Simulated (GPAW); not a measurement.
Consider CaIn (Pm-3m).

```cif
data_structure
_symmetry_space_group_name_H-M 'P 1'
_symmetry_Int_Tables_number 1
_cell_length_a 3.8434
_cell_length_b 3.8434
_cell_length_c 3.8434
_cell_angle_alpha 90.000
_cell_angle_beta 90.000
_cell_angle_gamma 90.000
_cell_volume 56.77
loop_
_atom_site_label
_atom_site_type_symbol
_atom_site_fract_x
_atom_site_fract_y
_atom_site_fract_z
_atom_site_occupancy
In1 In 0.50000 0.50000 0.50000 1
Ca2 Ca 0.00000 0.00000 0.00000 1
```

Absorber: atom 1, with 8 Ca at 3.33 Å and 6 In at 3.84 Å (cube and octahedron, as in bcc, site symmetry m-3m). Method: GPAW, LDA, excited-electron core hole (neutral cell), 8-atom cell with 6.7 Å between holes, 5×5×5 k points, dipole transitions, Gaussian full width 7.91 eV.

Q: Predict the near-edge structure at the In K edge.

Main maxima up to 27 eV above the zero (height): 7.0 eV (1.16). A K edge sees empty p states on the absorber. 

The In K spectrum (energy from the lowest empty level; intensity scaled to a mean of 1 over the first 20 eV):

| E (eV) | intensity |
| --- | --- |
| -2.0 | 0.32 |
| -1.4 | 0.39 |
| -0.8 | 0.46 |
| -0.2 | 0.54 |
| 0.4 | 0.62 |
| 1.0 | 0.70 |
| 1.6 | 0.78 |
| 2.2 | 0.85 |
| 2.8 | 0.92 |
| 3.4 | 0.98 |
| 4.0 | 1.04 |
| 4.6 | 1.08 |
| 5.2 | 1.12 |
| 5.8 | 1.14 |
| 6.4 | 1.16 |
| 7.0 | 1.16 |
| 7.6 | 1.16 |
| 8.2 | 1.15 |
| 8.8 | 1.13 |
| 9.4 | 1.11 |
| 10.0 | 1.09 |
| 10.6 | 1.07 |
| 11.2 | 1.04 |
| 11.8 | 1.02 |
| 12.4 | 1.01 |
| 13.0 | 1.00 |
| 13.6 | 0.99 |
| 14.2 | 0.98 |
| 14.8 | 0.98 |
| 15.4 | 0.98 |
| 16.0 | 0.98 |
| 16.6 | 0.97 |
| 17.2 | 0.97 |
| 17.8 | 0.97 |
| 18.4 | 0.96 |
| 19.0 | 0.95 |
| 19.6 | 0.95 |
| 20.2 | 0.94 |
| 20.8 | 0.93 |
| 21.4 | 0.93 |
| 22.0 | 0.93 |
| 22.6 | 0.94 |
| 23.2 | 0.95 |
| 23.8 | 0.96 |
| 24.4 | 0.97 |
| 25.0 | 0.98 |
| 25.6 | 0.99 |
| 26.2 | 1.00 |
| 26.8 | 1.01 |
| 27.4 | 1.01 |
| 28.0 | 1.00 |
| 28.6 | 0.99 |
| 29.2 | 0.97 |
| 29.8 | 0.95 |
| 30.4 | 0.92 |

The script folds with a Gaussian, whereas the core hole's own line is a Lorentzian, so the onset is too steep and the first peak too high. Lifetime broadening is put in by hand, and intensities beyond about 20 eV depend on it and on the partial waves. The structure is a computed Materials Project entry and may be a hypothetical form.

Measured cost of the runs behind these results (GPAW, LDA, CaIn, cutoff 430 eV), all on 4 MPI ranks of Arm Neoverse V2, shared host:

| run | atoms | k-mesh | spectrum's k-mesh | empty bands | core hole | wall time |
| --- | --- | --- | --- | --- | --- | --- |
| SCF | 2 | 7×7×7 | – | – | – | 3.9 s |
| core-level spectrum | 8 | 5×5×5 | 5×5×5 | 138 | XCH | 1.9 min |

[Banner, clock and machine lines of the logs are left out without a mark of their own.]

[Logs are printed without paths, hosts, clocks, repeated set-up lines and the standing remarks that a program may print on its own settings, such as how far it seeks lower states.]

[Hosts, paths, dates, database ids (printed as entryN), source tags and the programs' standing remarks are cut or masked in the printed files.]

[Lists of maxima count a maximum above −3 eV only where it reaches 4 % of the highest in the window and stands out from its surroundings by 2 % of it (1.5 % where it reaches 55 %); shoulders and weaker maxima are passed over, and of the rest the first, up to two pre-edge ones and the few strongest are named.]
